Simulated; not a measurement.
# One crystal, many levels of theory: HfNCl (layers cut from the bulk crystal)

Wanted: a ladder of band gaps for HfNCl (layers cut from the bulk crystal), cheapest first.

Calculated with an electronic-structure code; density functionals, hybrids and G0W0, plane waves, PAW.

### Step 1. Starting point

The cell holds 6 atoms: 2 Cl, 2 Hf and 2 N. Cell: a = 3.575 Å, b = 3.575 Å, c = 35.700 Å, α = 90.0°, β = 90.0°, γ = 120.0°. It derives from HfNCl. Vacuum lies along c.

The structure was relaxed with PBE-D3(BJ). At the settings of the band run the largest force is still 0.10 eV/Å. The runs that relaxed it are not among those shown. Spin-orbit coupling is left out unless a step names it. The Coulomb interaction is cut off across the vacuum.

### Step 2. PBE on the 6×6×1 mesh

The cheap functional maps the bands first; the places of the edges decide which points the dearer methods must see.

This step: DFT, PBE, plane waves, PAW; PAW set soft_1.

The input, input.yaml:

```yaml
crystal:
  lattice:
    - [3.5745666342, 0.0, 0.0]
    - [-1.7872833171, 3.0956655128, 0.0]
    - [0.0, 0.0, 35.7]
  atoms:
    - { symbol: Cl, position: [0.6085988833, 0.3914011167, 0.4126051116] }
    - { symbol: Hf, position: [0.9419322167, 0.0580677833, 0.4633982481] }
    - { symbol: "N", position: [0.27526555, 0.72473445, 0.4759285467] }
    - { symbol: "N", position: [0.9419322167, 0.0580677833, 0.5240714533] }
    - { symbol: Hf, position: [0.27526555, 0.72473445, 0.5366017519] }
    - { symbol: Cl, position: [0.6085988833, 0.3914011167, 0.5873948884] }
  periodic: [true, true, false]
kpoints:
  mp_grid: { grid: [6, 6, 1] }
  band_path:
    path:
      - [0, 0, 0]
      - [0.5, 0, 0]
      - [0.3333333333333, 0.3333333333333, 0]
      - [0, 0, 0]
    npoints: 10
hamiltonian:
  xc: pbe
  pseudopotentials: { kind: paw, paw: { folder: soft_1 } }
scf:
  occupations: { method: fermi_dirac, width: 0.02 }
  n_extra_bands: 6
output:
  eigenvalues: true
  forces: true
  stress: true
  write_density: true
  write_potential: true
  elf: true
  volumetric_format: npy
```

Launch:

```
$ dft run input.yaml --threads 4 --pin off --max-ram 17510MiB --backend cpu --events-out ev --progress --plain --runs-dir out
```

Numbers of over 12 decimals in the logs are rounded to 6 here.

The log of the run:

```text
scf.n_extra_bands = 6 over 38 filled bands (N_el = 76.0): the run solves 44 bands
Engine: dft, aarch64-unknown-linux-gnu
Pseudopotentials: kind: paw
Pseudopotential: Cl, paw, valence charge 7, recommended cutoff 420 eV (normal), soft_1/Cl.paw
Pseudopotential: Hf, paw, valence charge 26, recommended cutoff 420 eV (normal), soft_1/Hf.paw
Pseudopotential: N, paw, valence charge 5, recommended cutoff 420 eV (normal), soft_1/N.paw
Functional definition: PBE
  parameter kappa = 0.804
  parameter beta = 0.066725
  exchange = pbe_x(kappa = kappa, mu = beta*pi^2/3)
  correlation = pbe_c(beta = beta)
Crystal: 6 atoms, lattice volume = 395.044 Å³
Basis set: ecut = 420 eV, 7613 PW (Γ), exchange–correlation on 48×48×480 points (8 copies of the dense FFT grid, shifted against one another)
Bands: 44, of which v1, the nominal top of the filled ones, is band 38 counted from 1 (37 counted from 0)
Symmetry: 12 space group operations
Space group: P-3m1 (ITA 164), of the structure as read, at distance tolerance 7.3e-5 Å
k-points: 7 of 36
Non-local potential: Cl, projectors of the file, l = 0: 2, l = 1: 2, l = 2: 1
Non-local potential: Hf, projectors of the file, l = 0: 3, l = 1: 2, l = 2: 2, l = 3: 3
Non-local potential: N, projectors of the file, l = 0: 2, l = 1: 2, l = 2: 1
PAW form: soft (Blöchl's): semilocal exchange-correlation on the pseudo side does not see the compensation charge
PAW one-centre angular grid: Cl, 110 points (default); XC on 64 Gauss nodes
PAW one-centre angular grid: Hf, 590 points (default); XC on 64 Gauss nodes
PAW one-centre angular grid: N, 110 points (default); XC on 64 Gauss nodes
Initial density: superposition of atomic densities (neutral atoms: chi_scale 0, normalization atom)
Initial wavefunctions: pseudopotential atomic-orbital guess
Functional: x = pbe(κ = 0.804, μ = 0.219515), c = pbe(β = 0.066725)
SCF iter   1: F=—  HF=-34389.671643 eV  |F-HF|=—  |Δ(HF+E_count)|=         —  Δρ=7.14e-2  dr2=2.79e1  ethr=3.10e-3  ⟨swp⟩=11.6  Hψ=1864  notcnv=0
preconditioner: auto → Resta (q_TF=auto, 2.073 Å⁻¹)  ε∞=2.0  [insulator: Δε(μ)=2.887 eV  Ē_g=16.246 eV  σ=0.020 eV  W_gap=1.00  n_scr=52 (ndim 8)  ℏωp=15.9 eV  f_vac=0.739  D(μ)=0.00/eV (n_scr^D=0)  ε∞_Penn≈2.0  vacuum switching on, ρ_ref=1.9e-2 e/Å³]
SCF iter   2: F=—  HF=-34383.575756 eV  |F-HF|=—  |Δ(HF+E_count)|=    6.10e0  Δρ=4.10e-2  dr2=5.81e0  ethr=3.10e-3  ⟨swp⟩=5.1  Hψ=945  notcnv=0  defer=12
SCF iter   3: F=—  HF=-34382.370285 eV  |F-HF|=—  |Δ(HF+E_count)|=    1.21e0  Δρ=1.14e-2  dr2=3.94e-1  ethr=3.10e-3  ⟨swp⟩=3.7  Hψ=802  notcnv=0  defer=11
SCF iter   4: F=—  HF=-34382.347832 eV  |F-HF|=—  |Δ(HF+E_count)|=   2.25e-2  Δρ=3.58e-3  dr2=9.80e-2  ethr=5.19e-4  ⟨swp⟩=3.7  Hψ=619  notcnv=0  defer=11
SCF iter   5: F=—  HF=-34382.336262 eV  |F-HF|=—  |Δ(HF+E_count)|=   1.16e-2  Δρ=1.29e-3  dr2=9.17e-3  ethr=1.29e-4  ⟨swp⟩=4.6  Hψ=686  notcnv=0  defer=11
SCF iter   6: F=—  HF=-34382.333347 eV  |F-HF|=—  |Δ(HF+E_count)|=   2.91e-3  Δρ=5.20e-4  dr2=1.33e-3  ethr=1.21e-5  ⟨swp⟩=3.4  Hψ=801  notcnv=0  defer=11
SCF iter   7: F=—  HF=-34382.333261 eV  |F-HF|=—  |Δ(HF+E_count)|=   8.60e-5  Δρ=3.04e-4  dr2=6.52e-4  ethr=1.75e-6  ⟨swp⟩=2.9  Hψ=687  notcnv=0  defer=11
SCF iter   8: F=—  HF=-34382.333135 eV  |F-HF|=—  |Δ(HF+E_count)|=   1.26e-4  Δρ=9.61e-5  dr2=5.18e-5  ethr=8.58e-7  ⟨swp⟩=2.9  Hψ=587  notcnv=0  defer=11
SCF iter   9: F=—  HF=-34382.333264 eV  |F-HF|=—  |Δ(HF+E_count)|=   1.29e-4  Δρ=1.57e-5  dr2=9.28e-7  ethr=6.82e-8  ⟨swp⟩=3.4  Hψ=733  notcnv=0  defer=11
SCF iter  10: F=-34382.333264 eV  HF=-34382.333264 eV  |F-HF|=1.31e-8  |Δ(HF+E_count)|=   9.58e-8  Δρ=5.08e-6  dr2=6.36e-8  ethr=1.32e-10  ⟨swp⟩=28.1  Hψ=4611  notcnv=0
SCF 1 converged in 10 iterations: F = -34382.333264 eV  dr2 = 6.36e-8
[...]
NSCF: frozen V_eff on 31 k-points
SCF converged after 10 iterations
Free energy (F): -34382.333264 eV
Harris-Foulkes:  -34382.333264 eV  (|F-HF|=1.31e-8)
Internal energy: -34382.333264 eV  (E = F + TS)
E sigma→0 (E₀):  -34382.333264 eV
Fermi energy:    -5.528271 eV
--- Per-component energies (eV) ---
  E_band       = -1586.220050
  E_kinetic    = 1377.309953
  E_local      = -338379.075381  (includes V_loc(G=0)·N_el)
  E_nonlocal   = 256.054080
  E_hartree    = 168111.032264
  E_xc         = -867.722890
  E_vxc        = -894.477880  (∫ρ·V_xc dr)
  E_paw        = -16971.247476  (= ΣΔE_a)
  E_vpaw       = -168.099283  (= ΣTr[D̂ρ^β])
  E_aug_tail   = 0.002032  (compensation charges beyond the density's cutoff)
  E_ewald      = 152091.314154
  E_smearing   = -0.000000  (= −TS)
  E_closure    = -0.000000  (closes the sum)
  Σ components = -34382.333264   (vs F -34382.333264, Δ=0.00e0)
--- Forces (eV/Å), atoms counted from 1 ---
  atom   1  Cl     0.00000000    -0.00000000    -0.09664519
  atom   2  Hf     0.00000000    -0.00000000    -0.07326777
  atom   3  N      0.00000000     0.00000000    -0.02404244
  atom   4  N     -0.00000000    -0.00000000     0.02404244
  atom   5  Hf     0.00000000     0.00000000     0.07326777
  atom   6  Cl    -0.00000000     0.00000000     0.09664519
  max |Σ_I F_I| component: 3.70e-17 eV/Å
--- 2D stress c σ (N/m, compression-positive) ---
        2.123264       0.000000       0.000000
        0.000000       2.123264       0.000000
        0.000000       0.000000       0.000000
  P = ½ c Tr σ = 2.1233 N/m
--- Band table (eV; the first three rows and the last of 7) ---
  k-point 0: bands = [... 34 lower, -7.9932, -7.9464, -7.9464, -6.7068, -3.1974, -3.1974, -2.7175, -2.0834, ... 2 higher]
  k-point 1: bands = [... 34 lower, -8.3624, -8.3298, -7.9856, -6.8453, -3.0339, -3.0186, -2.4751, -1.8679, ... 2 higher]
  k-point 2: bands = [... 34 lower, -8.6345, -8.1818, -7.8216, -7.2131, -2.6826, -2.6552, -2.0884, -1.4986, ... 2 higher]
  k-point 6: bands = [... 34 lower, -8.8953, -7.9924, -7.9924, -6.8753, -4.3360, -3.1445, -1.3778, -1.3778, ... 2 higher]
```

Elapsed: 5.5 s, on 4 threads of Arm Neoverse V2, shared host; peak memory 0.81 GiB; 21 s of CPU time.

This step gave:

* filled bands: 38
* gap: 2.369 eV
* valence top at: k = (0.050, 0.000, 0.000)
* conduction bottom at: K
* least direct gap: 2.539 eV
* cell height: 35.7 Å
* thickness between outer atoms: 6.240 Å
* ionisation potential (top face): 6.705 eV
* electron affinity (top face): 4.336 eV

The gap is indirect, with the least direct gap 0.17 eV higher.

### Step 3. PBE+SOC on the 9×9×1 mesh

The many-body steps leave out spin-orbit coupling, so its effect is taken from a two-component run, with twice the bands.

This step: DFT, PBE with spin-orbit coupling, plane waves, PAW; PAW set soft_1.

Edit input.yaml of step 2 so:

```diff
@@ -14,3 +14,3 @@
 kpoints:
-  mp_grid: { grid: [6, 6, 1] }
+  mp_grid: { grid: [9, 9, 1] }
   band_path:
@@ -24,6 +24,9 @@
   xc: pbe
-  pseudopotentials: { kind: paw, paw: { folder: soft_1 } }
+  pseudopotentials: { kind: paw_fr, paw: { folder: soft_1 } }
 scf:
-  occupations: { method: fermi_dirac, width: 0.02 }
-  n_extra_bands: 6
+  occupations: { method: fixed }
+  n_extra_bands: 12
+magnetization:
+  noncollinear: true
+  spin_orbit: true
 output:
@@ -32,5 +35 @@
   stress: true
-  write_density: true
-  write_potential: true
-  elf: true
-  volumetric_format: npy
```

The log of the run:

```text
[...]
non-collinear run that drives no moment, with spin-orbit: no starting moment large enough to seed its density (crystal.atoms[].spin), no starting occupations that ask for one, no magnetisation constraint and no magnetic field, so the semilocal B_xc is pinned to zero
Crystal: 6 atoms, lattice volume = 395.044 Å³
Basis set: ecut = 420 eV, 7613 PW (Γ), exchange–correlation on 48×48×480 points (8 copies of the dense FFT grid, shifted against one another)
Bands: 88, of which v1, the nominal top of the filled ones, is band 76 counted from 1 (75 counted from 0)
Symmetry: 12 space group operations + 12 with time reversal
[...]
k-points: 12 of 81
Projection manifold: j_resolved (fully-relativistic pseudo-atomic orbitals)
[...]
atom   2  Hf     0.00000000    -0.00000000    -0.05326184
  atom   3  N     -0.00000000     0.00000000    -0.02967585
  atom   4  N      0.00000000    -0.00000000     0.02967585
  atom   5  Hf     0.00000000     0.00000000     0.05326184
  atom   6  Cl     0.00000000     0.00000000     0.09142043
  max |Σ_I F_I| component: 2.78e-17 eV/Å
--- 2D stress c σ (N/m, compression-positive) ---
        1.911891       0.000000       0.000000
        0.000000       1.911891       0.000000
        0.000000       0.000000       0.000000
  P = ½ c Tr σ = 1.9119 N/m
--- Band table (eV; the first three rows and the last of 12) ---
  k-point 0: bands = [... 72 lower, -7.8781, -7.8781, -6.7017, -6.7017, -3.2502, -3.2502, -3.1451, -3.1451, ... 8 higher]
  k-point 1: bands = [... 72 lower, -7.9433, -7.9433, -6.7374, -6.7374, -3.1469, -3.1469, -3.0703, -3.0703, ... 8 higher]
  k-point 2: bands = [... 72 lower, -8.0025, -8.0025, -6.9863, -6.9863, -2.9264, -2.9264, -2.9110, -2.9110, ... 8 higher]
  k-point 11: bands = [... 72 lower, -7.9749, -7.9749, -6.8659, -6.8659, -4.3466, -4.3466, -3.1146, -3.1146, ... 8 higher]
[key lines of the parts left out:]
SCF converged after 10 iterations
Magnetization: |M| = 0.0000 μB,  M = (+0.0000, +0.0000, +0.0000) μB
Free energy (F): -34419.621802 eV
Fermi energy:    -6.701656 eV
```

The job ended after 78 s (4 threads; peak memory 2.3 GiB).

Numbers from this step:

```
filled bands                    : 76
gap                             : 2.354 eV
valence top at                  : k = (0.050, 0.000, 0.000)
conduction bottom at            : K
least direct gap                : 2.519 eV
cell height                     : 35.7 Å
thickness between outer atoms   : 6.240 Å
ionisation potential (top face) : 6.700 eV
electron affinity (top face)    : 4.347 eV
```

The gap stands −0.02 eV against PBE.

### Step 4. r2SCAN on the 9×9×1 mesh

The meta-GGA depends on the orbitals through the kinetic-energy density, which usually opens the gap somewhat.

This step: DFT, r2SCAN, plane waves, PAW; PAW set soft_1.

Edit input.yaml of step 3 so:

```diff
@@ -17,16 +17,13 @@
     path:
-      - [0, 0, 0]
-      - [0.5, 0, 0]
-      - [0.3333333333333, 0.3333333333333, 0]
-      - [0, 0, 0]
-    npoints: 10
+      - [0.0, 0.0, 0.0]
+      - [0.5, 0.0, 0.0]
+      - [0.3333333333, 0.3333333333, 0.0]
+      - [0.05, 0.0, 0.0]
+    npoints: 1
 hamiltonian:
-  xc: pbe
-  pseudopotentials: { kind: paw_fr, paw: { folder: soft_1 } }
+  xc: r2scan
+  pseudopotentials: { kind: paw, paw: { folder: soft_1 } }
 scf:
   occupations: { method: fixed }
-  n_extra_bands: 12
-magnetization:
-  noncollinear: true
-  spin_orbit: true
+  n_extra_bands: 6
 output:
@@ -35 +32,5 @@
   stress: true
+  write_density: true
+  write_potential: true
+  elf: true
+  volumetric_format: npy
```

The log of the run:

```text
[...]
Crystal: 6 atoms, lattice volume = 395.044 Å³
Basis set: ecut = 500 eV, 10151 PW (Γ), exchange–correlation on 108×108×1080 points (64 copies of the dense FFT grid, shifted against one another)
Bands: 44, of which v1, the nominal top of the filled ones, is band 38 counted from 1 (37 counted from 0)
Symmetry: 12 space group operations
[...]
k-points: 12 of 81
[...]
k-point 0: bands = [... 34 lower, -8.3828, -8.3472, -8.3472, -6.9710, -3.0814, -3.0814, -2.5966, -1.9616, ... 2 higher]
  k-point 1: bands = [... 34 lower, -8.6170, -8.5708, -8.3435, -7.0228, -2.9980, -2.9880, -2.5290, -1.8559, ... 2 higher]
  k-point 2: bands = [... 34 lower, -8.8854, -8.6931, -8.3892, -7.2874, -2.8044, -2.7954, -2.1559, -1.6142, ... 2 higher]
  k-point 11: bands = [... 34 lower, -9.2788, -8.3483, -8.3483, -7.2033, -4.3133, -3.0657, -1.2334, -1.2334, ... 2 higher]
[key lines of the parts left out:]
SCF converged after 10 iterations
Free energy (F): -34416.983918 eV
Fermi energy:    -6.970979 eV
P = ½ c Tr σ = -0.1614 N/m
```

It took 14 s on 4 threads; peak memory 1.6 GiB.

This step gave:

| Quantity | Value |
| --- | --- |
| gap | 2.658 eV |
| valence top at | Γ |
| conduction bottom at | K |
| least direct gap | 2.890 eV |
| ionisation potential (top face) | 6.971 eV |
| electron affinity (top face) | 4.313 eV |

The gap stands +0.29 eV against PBE.

### Step 5. HSE06 on the 6×6×1 mesh

The screened hybrid is the usual rung above semilocal functionals: a quarter of exact exchange, cut off beyond a few ångström.

This step: DFT, HSE06, plane waves, PAW; PAW set soft_1.

Edit input.yaml of step 4 so:

```diff
@@ -14,3 +14,3 @@
 kpoints:
-  mp_grid: { grid: [9, 9, 1] }
+  mp_grid: { grid: [6, 6, 1] }
   band_path:
@@ -23,3 +23,3 @@
 hamiltonian:
-  xc: r2scan
+  xc: hse06
   pseudopotentials: { kind: paw, paw: { folder: soft_1 } }
@@ -28,9 +28,4 @@
   n_extra_bands: 6
+  convergence: { dr2_threshold: 1.0e-10 }
 output:
   eigenvalues: true
-  forces: true
-  stress: true
-  write_density: true
-  write_potential: true
-  elf: true
-  volumetric_format: npy
```

The log of the run:

```text
[...]
davidson cushion auto → on  (no smearing: the cushion is to keep the highest requested band from converging to the state above it; pin scf.eigensolver.cushion to override)
Crystal: 6 atoms, lattice volume = 395.044 Å³
Basis set: ecut = 420 eV, 7613 PW (Γ)
Bands: 44, of which v1, the nominal top of the filled ones, is band 38 counted from 1 (37 counted from 0)
Symmetry: 12 space group operations
[...]
k-points: 7 of 36
[...]
k-point 0: bands = [... 34 lower, -8.9285, -8.8986, -8.8986, -7.4370, -2.7102, -2.7102, -2.4427, -1.4942, ... 2 higher]
  k-point 1: bands = [... 34 lower, -9.2987, -9.2889, -8.9215, -7.6108, -2.5887, -2.5340, -2.0270, -1.2586, ... 2 higher]
  k-point 2: bands = [... 34 lower, -9.5987, -9.1020, -8.7067, -8.0366, -2.2319, -2.1499, -1.5918, -0.8568, ... 2 higher]
  k-point 6: bands = [... 34 lower, -9.8980, -8.9084, -8.9084, -7.7026, -4.0591, -2.7177, -0.7911, -0.7911, ... 2 higher]
  the weakly bound empty levels are not read free of the cell's end (exact_exchange)
[key lines of the parts left out:]
Free energy (F): -34384.503743 eV
Fermi energy:    -7.437041 eV
```

It took 1.9 min on 4 threads; peak memory 6.4 GiB; 7 min of CPU time.

Numbers from this step:

```yaml
gap: 3.378 eV
valence_top_at: Γ
conduction_bottom_at: K
least_direct_gap: 3.644 eV
ionisation_potential_top_face: 7.437 eV
electron_affinity_top_face: 4.059 eV
```

The gap stands +1.01 eV against PBE.

### Step 6. PBE0 on the 6×6×1 mesh

PBE0 differs from HSE06 by long-range exchange, so the pair shows what that tail is worth.

This step: DFT, PBE0, plane waves, PAW; PAW set soft_1.

Edit input.yaml of step 5 so:

```diff
@@ -23,3 +23,3 @@
 hamiltonian:
-  xc: hse06
+  xc: pbe0
   pseudopotentials: { kind: paw, paw: { folder: soft_1 } }
@@ -28,4 +28,7 @@
   n_extra_bands: 6
-  convergence: { dr2_threshold: 1.0e-10 }
 output:
   eigenvalues: true
+  write_density: true
+  write_potential: true
+  elf: true
+  volumetric_format: npy
```

The log of the run:

```text
[...]
Crystal: 6 atoms, lattice volume = 395.044 Å³
Basis set: ecut = 420 eV, 7613 PW (Γ)
Bands: 44, of which v1, the nominal top of the filled ones, is band 38 counted from 1 (37 counted from 0)
Symmetry: 12 space group operations
[...]
k-points: 7 of 36
[...]
SCF iter   8: F=-34382.337006 eV  HF=-34382.337145 eV  |F-HF|=1.39e-4  |Δ(HF+E_count)|=   2.24e-4  Δρ=1.53e-4  dr2=1.64e-4  ethr=1.62e-6  ⟨swp⟩=3.1  Hψ=711  notcnv=0
[...]
k-point 0: bands = [... 34 lower, -9.3187, -9.2885, -9.2885, -7.8115, -2.3455, -2.3455, -2.0992, -1.1185, ... 2 higher]
  k-point 1: bands = [... 34 lower, -9.6933, -9.6842, -9.3114, -7.9905, -2.2264, -2.1673, -1.6638, -0.8808, ... 2 higher]
  k-point 2: bands = [... 34 lower, -9.9979, -9.4950, -9.0968, -8.4227, -1.8647, -1.7798, -1.2205, -0.4768, ... 2 higher]
  k-point 6: bands = [... 34 lower, -10.2929, -9.3013, -9.3013, -8.0913, -3.7062, -2.3572, -0.4139, -0.4139, ... 2 higher]
  the weakly bound empty levels are not read free of the cell's end (exact_exchange)
[key lines of the parts left out:]
Free energy (F): -34380.442309 eV
Fermi energy:    -7.811456 eV
```

It took 2 min on 4 threads; peak memory 6.3 GiB.

This step gave:

- gap: 4.105 eV
- valence top at: Γ
- conduction bottom at: K
- least direct gap: 4.385 eV
- ionisation potential (top face): 7.811 eV
- electron affinity (top face): 3.706 eV

The gap stands +1.74 eV against PBE.

(Continued in part 2 of 2.)

[Paths, hosts, dates, memory and timing lines, banners, echoed tables and standing remarks are left out of the program output.]

[Logs are printed without paths, hosts, clocks, repeated set-up lines and the standing remarks that a program may print on its own settings, such as how far it seeks lower states.]

[Runs of the session that timed out or met a known fault of the program may be left out.]

[Cells called generated may have been cut or substituted from an entry of the Crystallography Open Database or the Materials Project.]

[Hosts, paths, dates, database ids (printed as entryN), source tags and the programs' standing remarks are cut or masked in the printed files.]
